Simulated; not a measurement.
## NaCl (Fm-3m): H_i (bond centre, by Cl), q = 0

One charge state (0) of a hydrogen interstitial in NaCl (Fm-3m), run in a cell of 54 host atoms with 1 H put in.

Method: plane-wave PAW DFT, PBEsol; relaxation and single points of a defect supercell.

### 1. Set-up

The cell holds 55 atoms: 27 Na, 27 Cl and 1 H. Its edges and angles: a = 11.883 Å, b = 11.883 Å, c = 11.883 Å, α = 60.0°, β = 60.0°, γ = 60.0°. It derives from NaCl (space group Fm-3m). Nearest the centre at fractional (0.417, 0.583, 0.583): H55 at 0.00 Å, Cl28 at 1.40 Å, Na35 at 1.40 Å, Na51 at 3.13 Å, Na47 at 3.13 Å, Na29 at 3.13 Å, Na33 at 3.13 Å, Cl16 at 3.13 Å.

Screening for the image-charge correction: ε∞ = 2.56, ε0 = 6.02, from a response run on this crystal (DFPT, PBEsol) at that run's own cell.

The cell's shortest repeat is 11.9 Å.

Spin is on, and the cell's moment is fixed at 1 μB.

### 2. Relaxing the atoms, PBEsol

Each atom starts 0.05 Å or so off its site in a random direction: a symmetric start keeps its symmetry, and would miss off-centre moves and Jahn–Teller distortions. Forces are taken at one point at (¼, ¼, ¼). The electron count is odd, so at least one spin is unpaired; this run locks the moment at 1 μB.

File q0_M1.relax/input.yaml:

```yaml
crystal:
  lattice:
    - [0.0, 8.4028819, 8.4028819]
    - [8.4028819, 0.0, 8.4028819]
    - [8.4028819, 8.4028819, 0.0]
  atoms:
    - { symbol: Na, position: [0.0, 0.0, 0.0] }
    - { symbol: Cl, position: [0.16666667, 0.16666667, 0.16666667] }
    - { symbol: Na, position: [0.0, 0.0, 0.33333333] }
    - { symbol: Cl, position: [0.16666667, 0.16666667, 0.5] }
    - { symbol: Na, position: [0.0, 0.0, 0.66666667] }
    - { symbol: Cl, position: [0.16666667, 0.16666667, 0.83333333] }
    - { symbol: Na, position: [0.0, 0.33333333, 0.0] }
    - { symbol: Cl, position: [0.16666667, 0.5, 0.16666667] }
    - { symbol: Na, position: [0.0, 0.33333333, 0.33333333] }
    - { symbol: Cl, position: [0.16666667, 0.5, 0.5] }
    - { symbol: Na, position: [0.0, 0.33333333, 0.66666667] }
    - { symbol: Cl, position: [0.16666667, 0.5, 0.83333333] }
    - { symbol: Na, position: [0.0, 0.66666667, 0.0] }
    - { symbol: Cl, position: [0.16666667, 0.83333333, 0.16666667] }
    - { symbol: Na, position: [0.0, 0.66666667, 0.33333333] }
    - { symbol: Cl, position: [0.16666667, 0.83333333, 0.5] }
    - { symbol: Na, position: [0.0, 0.66666667, 0.66666667] }
    - { symbol: Cl, position: [0.16666667, 0.83333333, 0.83333333] }
    - { symbol: Na, position: [0.33333333, 0.0, 0.0] }
    - { symbol: Cl, position: [0.5, 0.16666667, 0.16666667] }
    - { symbol: Na, position: [0.33333333, 0.0, 0.33333333] }
    - { symbol: Cl, position: [0.5, 0.16666667, 0.5] }
    - { symbol: Na, position: [0.33333333, 0.0, 0.66666667] }
    - { symbol: Cl, position: [0.5, 0.16666667, 0.83333333] }
    - { symbol: Na, position: [0.33333333, 0.33333333, 0.0] }
    - { symbol: Cl, position: [0.5, 0.5, 0.16666667] }
    - { symbol: Na, position: [0.33333333, 0.33333333, 0.33333333] }
    - { symbol: Cl, position: [0.5, 0.5, 0.5] }
    - { symbol: Na, position: [0.33333333, 0.33333333, 0.66666667] }
    - { symbol: Cl, position: [0.5, 0.5, 0.83333333] }
    - { symbol: Na, position: [0.33333333, 0.66666667, 0.0] }
    - { symbol: Cl, position: [0.5, 0.83333333, 0.16666667] }
    - { symbol: Na, position: [0.33333333, 0.66666667, 0.33333333] }
    - { symbol: Cl, position: [0.5, 0.83333333, 0.5] }
    - { symbol: Na, position: [0.33333333, 0.66666667, 0.66666667] }
    - { symbol: Cl, position: [0.5, 0.83333333, 0.83333333] }
    - { symbol: Na, position: [0.66666667, 0.0, 0.0] }
    - { symbol: Cl, position: [0.83333333, 0.16666667, 0.16666667] }
    - { symbol: Na, position: [0.66666667, 0.0, 0.33333333] }
    - { symbol: Cl, position: [0.83333333, 0.16666667, 0.5] }
    - { symbol: Na, position: [0.66666667, 0.0, 0.66666667] }
    - { symbol: Cl, position: [0.83333333, 0.16666667, 0.83333333] }
    - { symbol: Na, position: [0.66666667, 0.33333333, 0.0] }
    - { symbol: Cl, position: [0.83333333, 0.5, 0.16666667] }
    - { symbol: Na, position: [0.66666667, 0.33333333, 0.33333333] }
    - { symbol: Cl, position: [0.83333333, 0.5, 0.5] }
    - { symbol: Na, position: [0.66666667, 0.33333333, 0.66666667] }
    - { symbol: Cl, position: [0.83333333, 0.5, 0.83333333] }
    - { symbol: Na, position: [0.66666667, 0.66666667, 0.0] }
    - { symbol: Cl, position: [0.83333333, 0.83333333, 0.16666667] }
    - { symbol: Na, position: [0.66666667, 0.66666667, 0.33333333] }
    - { symbol: Cl, position: [0.83333333, 0.83333333, 0.5] }
    - { symbol: Na, position: [0.66666667, 0.66666667, 0.66666667] }
    - { symbol: Cl, position: [0.83333333, 0.83333333, 0.83333333] }
    - { symbol: H, position: [0.416667, 0.583333, 0.583333] }
  host:
    repeats: [3, 3, 3]
    atoms:
      - { symbol: Na, position: [0.0, 0.0, 0.0] }
      - { symbol: Cl, position: [0.5, 0.5, 0.5] }
basis:
  ecutwfc: 420
  xc_grid: 2
hamiltonian:
  xc: pbesol
  pseudopotentials: { kind: paw, paw: { folder: soft_1 }, xc_functional: pbe }
kpoints:
  mp_grid: { grid: [1, 1, 1], shift: [0.25, 0.25, 0.25] }
magnetization:
  spin_polarized: true
  initial_magnetization: 1
  spin_locking: { lock_magnetization: hard }
scf:
  occupations: { method: fixed }
  max_iter: 80
output:
  forces: true
  charged_corrections:
    epsilon: 2.56
    static_epsilon: 6.02
    defect_position: [0.416667, 0.583333, 0.583333]
relax:
  f_tol: 0.02
  max_steps: 80
  random_displacement: { amplitude: 0.05, seed: 5132 }
checkpoint:
  write: "../q0_M1.relax.run"
  compress: false
  write_wavefunctions: true
  write_every: 100000
```

Command:

```
dft run input.yaml --threads 4 --pin off --max-ram 7536MiB --backend cpu --events-out ev --progress --plain --runs-dir out
```

Numbers of over 12 decimals in the logs are rounded to 6 here.

Log:

```text
[... repeated set-up lines and file paths are left out, and long positions are rounded to six places ...]
Engine: dft, x86_64-unknown-linux-gnu
Pseudopotentials: kind: paw
Pseudopotential: Na, paw, valence charge 9, recommended cutoff 420 eV (normal), soft_1/Na.paw
Pseudopotential: Cl, paw, valence charge 7, recommended cutoff 420 eV (normal), soft_1/Cl.paw
Pseudopotential: H, paw, valence charge 1, recommended cutoff 420 eV (normal), soft_1/H.paw
Functional definition: PBEsol
  exchange = pbesol_x
  correlation = pbesol_c
Crystal: 55 atoms, lattice volume = 1186.628 Å³
Basis set: ecut = 420 eV, 23289 PW (Γ), exchange–correlation on 160×160×160 points (8 copies of the dense FFT grid, shifted against one another)
Bands: 272, of which v1, the nominal top of the filled ones, is band 217 counted from 1 (216 counted from 0)
Symmetry: 1 space group operations
k-points: 1
Non-local potential: Na, projectors of the file, l = 0: 3, l = 1: 2, l = 2: 1
Non-local potential: Cl, projectors of the file, l = 0: 2, l = 1: 2, l = 2: 1
Non-local potential: H, projectors of the file, l = 0: 2, l = 1: 1
PAW form: soft (Blöchl's): semilocal exchange-correlation on the pseudo side does not see the compensation charge
PAW frozen core: Na, regenerated for the run's functional, and the local potential with it (the file was generated under x = pbe(κ = 0.804, μ = 0.219515), c = pbe(β = 0.066725))
PAW frozen core: Cl, regenerated for the run's functional, and the local potential with it (the file was generated under x = pbe(κ = 0.804, μ = 0.219515), c = pbe(β = 0.066725))
PAW one-centre angular grid: Na, 110 points (default); XC on 64 Gauss nodes
PAW one-centre angular grid: Cl, 110 points (default); XC on 64 Gauss nodes
PAW one-centre angular grid: H, 110 points (default); XC on 64 Gauss nodes
Initial density: superposition of atomic densities (chi_scale 0.1, normalization cell, long waves kept (reshape's long-wave potential 0.03 eV rms))
Starting moments: Σ|m| = 1 μB on 55 of 55 sites
Initial wavefunctions: pseudopotential atomic-orbital guess
Functional: x = pbesol(κ = 0.804, μ = 0.123457), c = pbesol(β = 0.046)
SCF iter   1: F=—  HF=-68624.937835 eV  |F-HF|=—  |Δ(HF+E_count)|=         —  Δρ=3.83e-2 (↑3.61e-2 ↓3.83e-2)  dr2=5.60e1  dr2_m=3.67e-2  M=1.000 μB ∫|m|=1.000 μB  β_m=0.30  ethr=3.10e-3  ⟨swp⟩=5.0  Hψ=1580  notcnv=0  defer=106
preconditioner: auto → Resta (q_TF=auto, 2.306 Å⁻¹)  ε∞=3.5  [insulator: Δε(μ)=0.632 eV  Ē_g=8.716 eV  n_scr=258 (ndim 8)  ℏωp=13.8 eV  f_vac=0.000  ε∞_Penn≈3.5]
spin=Collinear: Resta preconditioning applied to the charge; magnetization (m = ρ↑ − ρ↓) channel mixes plain (no charge-response kernel on spin).
SCF iter   2: F=—  HF=-68608.106456 eV  |F-HF|=—  |Δ(HF+E_count)|=    1.68e1  Δρ=2.26e-2 (↑2.13e-2 ↓2.26e-2)  dr2=2.21e1  dr2_m=6.18e-2  M=1.000 μB ∫|m|=1.006 μB  β_m=0.52  ethr=3.10e-3  ⟨swp⟩=3.0  Hψ=974  notcnv=0  defer=107
SCF iter   3: F=—  HF=-68598.216237 eV  |F-HF|=—  |Δ(HF+E_count)|=    9.89e0  Δρ=4.55e-3 (↑4.49e-3 ↓4.55e-3)  dr2=1.23e0  dr2_m=3.93e-3  M=1.000 μB ∫|m|=1.057 μB  β_m=0.75  ethr=3.10e-3  ⟨swp⟩=3.5  Hψ=903  notcnv=0  defer=107
SCF iter   4: F=—  HF=-68597.840369 eV  |F-HF|=—  |Δ(HF+E_count)|=   3.76e-1  Δρ=2.52e-3 (↑2.52e-3 ↓1.30e-3)  dr2=2.48e-1  dr2_m=1.40e-2  M=1.000 μB ∫|m|=1.050 μB  β_m=0.70  ethr=2.84e-4  ⟨swp⟩=3.5  Hψ=1022  notcnv=0  defer=107
SCF iter   5: F=—  HF=-68597.807170 eV  |F-HF|=—  |Δ(HF+E_count)|=   3.32e-2  Δρ=7.30e-4 (↑7.30e-4 ↓5.06e-4)  dr2=2.81e-2  dr2_m=9.84e-4  M=1.000 μB ∫|m|=1.045 μB  β_m=0.85  ethr=5.74e-5  ⟨swp⟩=4.0  Hψ=838  notcnv=0  defer=107
SCF iter   6: F=—  HF=-68597.811994 eV  |F-HF|=—  |Δ(HF+E_count)|=   4.82e-3  Δρ=1.71e-4 (↑1.71e-4 ↓1.13e-4)  dr2=8.16e-4  dr2_m=6.25e-5  M=1.000 μB ∫|m|=1.044 μB  β_m=0.93  ethr=6.49e-6  ⟨swp⟩=3.5  Hψ=969  notcnv=0  defer=107
SCF iter   7: F=—  HF=-68597.813615 eV  |F-HF|=—  |Δ(HF+E_count)|=   1.62e-3  Δρ=5.08e-5 (↑5.08e-5 ↓4.27e-5)  dr2=8.91e-5  dr2_m=4.48e-6  M=1.000 μB ∫|m|=1.045 μB  β_m=0.91  ethr=1.88e-7  ⟨swp⟩=3.0  Hψ=964  notcnv=0  defer=107
SCF iter   8: F=—  HF=-68597.813635 eV  |F-HF|=—  |Δ(HF+E_count)|=   1.95e-5  Δρ=1.03e-5 (↑9.30e-6 ↓1.03e-5)  dr2=3.32e-6  dr2_m=7.30e-8  M=1.000 μB ∫|m|=1.045 μB  β_m=0.95  ethr=2.31e-9  ⟨swp⟩=5.0  Hψ=1910  notcnv=0
SCF iter   9: F=-68597.813639 eV  HF=-68597.813639 eV  |F-HF|=1.04e-7  |Δ(HF+E_count)|=   4.41e-6  Δρ=3.55e-6 (↑3.55e-6 ↓3.37e-6)  dr2=3.68e-7  dr2_m=7.63e-9  M=1.000 μB ∫|m|=1.045 μB  ethr=7.68e-10  ⟨swp⟩=4.0  Hψ=1498  notcnv=0
SCF 1 converged in 9 iterations: F = -68597.813639 eV  dr2 = 3.68e-7
  greatest PAW one-centre occupation: 1.000 electrons in one spin orbital (limit 2), on the Na atom at site 34 (counted from 0), in its partial waves of l = 1
relax step   1: F+E_penalty+E_count = -68597.81363908 eV  Δ(F+E_penalty+E_count) = +0.000e0 eV  max|allowed force component| = 6.265e0 eV/Å  Δτ_max = 0.0000 Å  (9 SCF iters, dr2 threshold 1.00e-5 eV, accepted)
[... the SCF cycles and remarks between the steps are left out from here to the last step ...]
relax step   2: F+E_penalty+E_count = -68599.04587700 eV  Δ(F+E_penalty+E_count) = -1.232e0 eV  max|allowed force component| = 3.598e0 eV/Å  Δτ_max = 0.1964 Å  (5 SCF iters, dr2 threshold 1.00e-4 eV, accepted)
relax step   3: F+E_penalty+E_count = -68599.91788652 eV  Δ(F+E_penalty+E_count) = -8.720e-1 eV  max|allowed force component| = 1.404e0 eV/Å  Δτ_max = 0.1948 Å  (6 SCF iters, dr2 threshold 1.00e-4 eV, accepted)
relax step   4: F+E_penalty+E_count = -68600.18568554 eV  Δ(F+E_penalty+E_count) = -2.678e-1 eV  max|allowed force component| = 2.002e-1 eV/Å  Δτ_max = 0.1948 Å  (6 SCF iters, dr2 threshold 1.00e-4 eV, accepted)
relax step   5: F+E_penalty+E_count = -68600.24496451 eV  Δ(F+E_penalty+E_count) = -5.928e-2 eV  max|allowed force component| = 1.194e-1 eV/Å  Δτ_max = 0.0943 Å  (6 SCF iters, dr2 threshold 2.50e-6 eV, accepted)
relax step   6: F+E_penalty+E_count = -68600.27770604 eV  Δ(F+E_penalty+E_count) = -3.274e-2 eV  max|allowed force component| = 1.523e-1 eV/Å  Δτ_max = 0.2000 Å  (8 SCF iters, dr2 threshold 8.91e-7 eV, accepted)
relax step   7: F+E_penalty+E_count = -68600.32032882 eV  Δ(F+E_penalty+E_count) = -4.262e-2 eV  max|allowed force component| = 1.426e-1 eV/Å  Δτ_max = 0.1964 Å  (6 SCF iters, dr2 threshold 8.25e-6 eV, accepted)
relax step   8: F+E_penalty+E_count = -68600.36708467 eV  Δ(F+E_penalty+E_count) = -4.676e-2 eV  max|allowed force component| = 1.687e-1 eV/Å  Δτ_max = 0.1958 Å  (6 SCF iters, dr2 threshold 1.78e-5 eV, accepted)
relax step   9: F+E_penalty+E_count = -68600.42970337 eV  Δ(F+E_penalty+E_count) = -6.262e-2 eV  max|allowed force component| = 1.574e-1 eV/Å  Δτ_max = 0.1960 Å  (6 SCF iters, dr2 threshold 2.50e-5 eV, accepted)
relax step  10: F+E_penalty+E_count = -68600.49531606 eV  Δ(F+E_penalty+E_count) = -6.561e-2 eV  max|allowed force component| = 1.798e-1 eV/Å  Δτ_max = 0.1958 Å  (6 SCF iters, dr2 threshold 2.16e-5 eV, accepted)
relax step  11: F+E_penalty+E_count = -68600.55685275 eV  Δ(F+E_penalty+E_count) = -6.154e-2 eV  max|allowed force component| = 1.673e-1 eV/Å  Δτ_max = 0.1952 Å  (6 SCF iters, dr2 threshold 2.81e-5 eV, accepted)
relax step  12: F+E_penalty+E_count = -68600.61084918 eV  Δ(F+E_penalty+E_count) = -5.400e-2 eV  max|allowed force component| = 1.366e-1 eV/Å  Δτ_max = 0.1920 Å  (6 SCF iters, dr2 threshold 2.42e-5 eV, accepted)
relax step  13: F+E_penalty+E_count = -68600.65262903 eV  Δ(F+E_penalty+E_count) = -4.178e-2 eV  max|allowed force component| = 9.987e-2 eV/Å  Δτ_max = 0.2000 Å  (6 SCF iters, dr2 threshold 1.24e-5 eV, accepted)
relax step  14: F+E_penalty+E_count = -68600.67775307 eV  Δ(F+E_penalty+E_count) = -2.512e-2 eV  max|allowed force component| = 4.398e-2 eV/Å  Δτ_max = 0.2000 Å  (6 SCF iters, dr2 threshold 5.33e-6 eV, accepted)
relax step  15: F+E_penalty+E_count = -68600.68160225 eV  Δ(F+E_penalty+E_count) = -3.849e-3 eV  max|allowed force component| = 8.877e-3 eV/Å  Δτ_max = 0.1076 Å  (7 SCF iters, accepted)
relax step  16: F+E_penalty+E_count = -68600.68033280 eV  Δ(F+E_penalty+E_count) = +1.269e-3 eV  max|allowed force component| = 2.832e-2 eV/Å  Δτ_max = 0.0280 Å  (6 SCF iters, rejected (line search))
SCF iter   1: F=—  HF=-68600.678693 eV  |F-HF|=—  |Δ(HF+E_count)|=         —  Δρ=3.50e-4 (↑3.50e-4 ↓2.92e-4)  dr2=1.42e-3  dr2_m=6.95e-4  M=1.000 μB ∫|m|=1.057 μB  β_m=0.30  ethr=3.98e-6  ⟨swp⟩=5.0  Hψ=912  notcnv=0  defer=107
SCF iter   2: F=—  HF=-68600.679728 eV  |F-HF|=—  |Δ(HF+E_count)|=   1.03e-3  Δρ=2.57e-4 (↑2.57e-4 ↓2.10e-4)  dr2=7.02e-4  dr2_m=3.74e-4  M=1.000 μB ∫|m|=1.057 μB  β_m=0.65  ethr=3.27e-7  ⟨swp⟩=2.0  Hψ=745  notcnv=0  defer=107
SCF iter   3: F=—  HF=-68600.680928 eV  |F-HF|=—  |Δ(HF+E_count)|=   1.20e-3  Δρ=2.31e-5 (↑2.31e-5 ↓1.97e-5)  dr2=3.08e-5  dr2_m=1.33e-6  M=1.000 μB ∫|m|=1.057 μB  β_m=0.80  ethr=1.62e-7  ⟨swp⟩=3.0  Hψ=914  notcnv=0  defer=103
SCF iter   4: F=—  HF=-68600.681809 eV  |F-HF|=—  |Δ(HF+E_count)|=   8.81e-4  Δρ=9.76e-6 (↑9.76e-6 ↓8.78e-6)  dr2=4.85e-6  dr2_m=2.56e-7  M=1.000 μB ∫|m|=1.057 μB  β_m=0.73  ethr=7.12e-9  ⟨swp⟩=3.0  Hψ=669  notcnv=0  defer=94
SCF iter   5: F=—  HF=-68600.681808 eV  |F-HF|=—  |Δ(HF+E_count)|=   6.98e-7  Δρ=2.46e-6 (↑2.46e-6 ↓2.43e-6)  dr2=3.54e-7  dr2_m=1.14e-8  M=1.000 μB ∫|m|=1.057 μB  β_m=0.86  ethr=1.12e-9  ⟨swp⟩=2.0  Hψ=737  notcnv=0  defer=94
SCF iter   6: F=-68600.681808 eV  HF=-68600.681808 eV  |F-HF|=5.72e-9  |Δ(HF+E_count)|=   6.08e-8  Δρ=6.26e-7 (↑6.26e-7 ↓5.53e-7)  dr2=1.39e-8  dr2_m=2.87e-10  M=1.000 μB ∫|m|=1.057 μB  ethr=2.31e-11  ⟨swp⟩=4.0  Hψ=1606  notcnv=0
SCF 17 converged in 6 iterations: F = -68600.681808 eV  dr2 = 1.39e-8
relax step  17: F+E_penalty+E_count = -68600.68180815 eV  Δ(F+E_penalty+E_count) = -2.059e-4 eV  max|allowed force component| = 1.185e-3 eV/Å  Δτ_max = 0.0057 Å  (6 SCF iters, accepted)
NSCF: frozen V_eff on 1 k-points
the band table was solved once a step of the walk had ended and its energy, with any forces and stress, was formed, with the checks that follow a solve (2604 applications of the Hamiltonian). They found nothing against the state; [...]
SCF converged after 6 iterations
Stability checked in part: among states of this total moment the steps that led to this state did not find it unstable. No probe was made; neither looks for a lower state of another moment (fixed_total_moment; see scf.lower_state_search)
Magnetization: 1.0000 μB (217.0000 up, 216.0000 down)
Absolute magnetization: 1.0571 μB (∫|ρ↑−ρ↓|, with the PAW one-centre terms)
Spin contamination: 0.0023 ħ² per cell (⟨S²⟩ above its minimum at these occupations)
Per-site moments (μB) at R_I (Å): [(-3.201805119194298e-6, 1.154195), (2.6113841120799193e-5, 1.150251), (-3.661636717461237e-6, 1.154165), [... 52 left out ...]
Free energy (F): -68600.681808 eV
Harris-Foulkes:  -68600.681808 eV  (|F-HF|=5.72e-9)
Internal energy: -68600.681808 eV  (E = F + TS)
E sigma→0 (E₀):  -68600.681808 eV
Fermi energy:    2.875833 (↑ 2.875833, ↓ 1.148523) eV
--- Per-component energies (eV) ---
  E_band       = -6266.424329
  E_kinetic    = 7216.665480
  E_local      = -45006.283474  (includes V_loc(G=0)·N_el)
  E_nonlocal   = 8381.426069
  E_hartree    = 15153.215623
  E_xc         = -3883.353091
  E_vxc        = -4441.038051  (∫ρ·V_xc dr)
  E_paw        = -24980.180071  (= ΣΔE_a)
  E_vpaw       = -2723.629900  (= ΣTr[D̂ρ^β])
  E_aug_tail   = 0.002679  (compensation charges beyond the density's cutoff)
  E_ewald      = -25485.769425
  E_core_change = 3.594402  (= ΣΔE_core)
  E_smearing   = -0.000000  (= −TS)
  E_closure    = -0.000000  (closes the sum)
  Σ components = -68600.681808   (vs F -68600.681808, Δ=0.00e0)
--- Forces (eV/Å), atoms counted from 1 ---
  atom   1  Na    -0.00044786     0.00007099     0.00011389
  atom   2  Cl    -0.00006056    -0.00011070    -0.00008512
  [... 9 atoms left out ...]
  atom  12  Cl     0.00028701    -0.00030216     0.00032793
  [... 15 atoms left out ...]
  atom  28  Cl     0.00075446     0.00067040     0.00068939
  atom  29  Na     0.00022815     0.00015206    -0.00013148
  atom  30  Cl    -0.00055243    -0.00066465     0.00118481
  [... 2 atoms left out ...]
  atom  33  Na     0.00029130     0.00008249     0.00013959
  atom  34  Cl    -0.00038885     0.00092744    -0.00058764
  atom  35  Na    -0.00040159     0.00030455     0.00039004
  [... 11 atoms left out ...]
  atom  47  Na     0.00026216    -0.00056693     0.00012430
  [... 3 atoms left out ...]
  atom  51  Na     0.00001679    -0.00016053    -0.00002119
  [... 3 atoms left out ...]
  atom  55  H      0.00059746    -0.00016553    -0.00054765
  max |Σ_I F_I| component: 2.43e-5 eV/Å
--- Band table (eV) ---
  k-point 0 ↑: bands = ["-47.4280", "-47.4277", "-47.4275", "-47.4273", [... 264 left out ...] "11.0558", "11.0914", "11.0916", "11.1260"]
  k-point 0 ↓: bands = ["-47.4271", "-47.4269", "-47.4266", "-47.4265", [... 264 left out ...] "11.0695", "11.0943", "11.0945", "11.1313"]
--- Relaxed structure (17 steps of the walk, 16 accepted, 0 SCFs on fresh bases) ---
  F+E_penalty+E_count = -68600.68180815 eV   max|allowed force component| = 1.185e-3 eV/Å
  atoms:
    - { symbol: Na, position: [-0.002088, -0.000597, -0.000866] }
    - { symbol: Cl, position: [0.164469, 0.165943, 0.165675] }
    [... 9 atoms left out ...]
    - { symbol: Cl, position: [0.164975, 0.499509, 0.832675] }
    [... 15 atoms left out ...]
    - { symbol: Cl, position: [0.495109, 0.496568, 0.496296] }
    - { symbol: Na, position: [0.330397, 0.331859, 0.666655] }
    - { symbol: Cl, position: [0.495098, 0.496554, 0.841674] }
    [... 2 atoms left out ...]
    - { symbol: Na, position: [0.330396, 0.666942, 0.331577] }
    - { symbol: Cl, position: [0.495105, 0.841931, 0.496290] }
    - { symbol: Na, position: [0.331221, 0.666349, 0.666089] }
    [... 11 atoms left out ...]
    - { symbol: Na, position: [0.664879, 0.332677, 0.666100] }
    [... 3 atoms left out ...]
    - { symbol: Na, position: [0.664871, 0.666354, 0.332422] }
    [... 3 atoms left out ...]
    - { symbol: H, position: [0.581770, 0.583152, 0.582832] }
```

The job ended after 4.1 min (4 threads of Intel Xeon Platinum 8375C at 2.90GHz (Ice Lake), shared host; peak memory 3.5 GiB).

The steps of the relaxation:

| step | energy less that of the first step (eV) | largest force component (eV/Å) |
| --- | --- | --- |
| 1 | 0.0000 | 6.2655 |
| 2 | -1.2322 | 3.5977 |
| 3 | -2.1042 | 1.4044 |
| 4 | -2.3720 | 0.2002 |
| 5 | -2.4313 | 0.1194 |
| 6 | -2.4641 | 0.1523 |
| 7 | -2.5067 | 0.1426 |
| 8 | -2.5534 | 0.1688 |
| 9 | -2.6161 | 0.1574 |
| 10 | -2.6817 | 0.1798 |
| 11 | -2.7432 | 0.1673 |
| 12 | -2.7972 | 0.1366 |
| 13 | -2.8390 | 0.0999 |
| 14 | -2.8641 | 0.0440 |
| 15 | -2.8680 | 0.0089 |
| 16 | -2.8667 | 0.0283 |
| 17 | -2.8682 | 0.0012 |

Relaxation step 16 was tried and not accepted.

The atoms that moved most (Å, from the sites as typed, ahead of the random displacement, the mean shift of all atoms taken out):

| atom | dx | dy | dz | length |
| --- | --- | --- | --- | --- |
| H55 | 0.003 | 1.379 | 1.379 | 1.950 |
| Cl28 | -0.051 | -0.077 | -0.077 | 0.120 |
| Cl30 | 0.050 | 0.024 | -0.077 | 0.095 |
| Cl34 | 0.050 | -0.077 | 0.024 | 0.095 |
| Cl46 | -0.051 | 0.024 | 0.024 | 0.061 |
| Na33 | -0.004 | -0.044 | -0.029 | 0.053 |
| Na29 | -0.004 | -0.029 | -0.044 | 0.053 |
| Na21 | 0.004 | -0.044 | -0.021 | 0.049 |

The largest force component ends at 0.0012 eV/Å, within the tolerance of 0.02 eV/Å. The energy fell by 2.87 eV, counted from the randomly displaced start.

Neighbours of H55 at the end:

| atom | distance (Å) |
| --- | --- |
| Na53 | 2.423 |
| Na51 | 2.430 |
| Na47 | 2.430 |
| Na35 | 2.431 |
| Cl46 | 2.510 |
| Cl34 | 2.511 |
| Cl30 | 2.512 |
| Cl28 | 2.521 |

(Part 1 of 2 ends here.)

[Logs are printed without paths, hosts, clocks, repeated set-up lines and the standing remarks that a program may print on its own settings, such as how far it seeks lower states.]

[Hosts, paths, dates, database ids (printed as entryN), source tags and the programs' standing remarks are cut or masked in the printed files.]

[A defect's name tells the site on which it was built; relaxed atoms can leave that site.]

[For some hosts the program warned that the k-mesh of the response run may be too coarse for force constants and the static dielectric constant; such warnings are not shown here.]
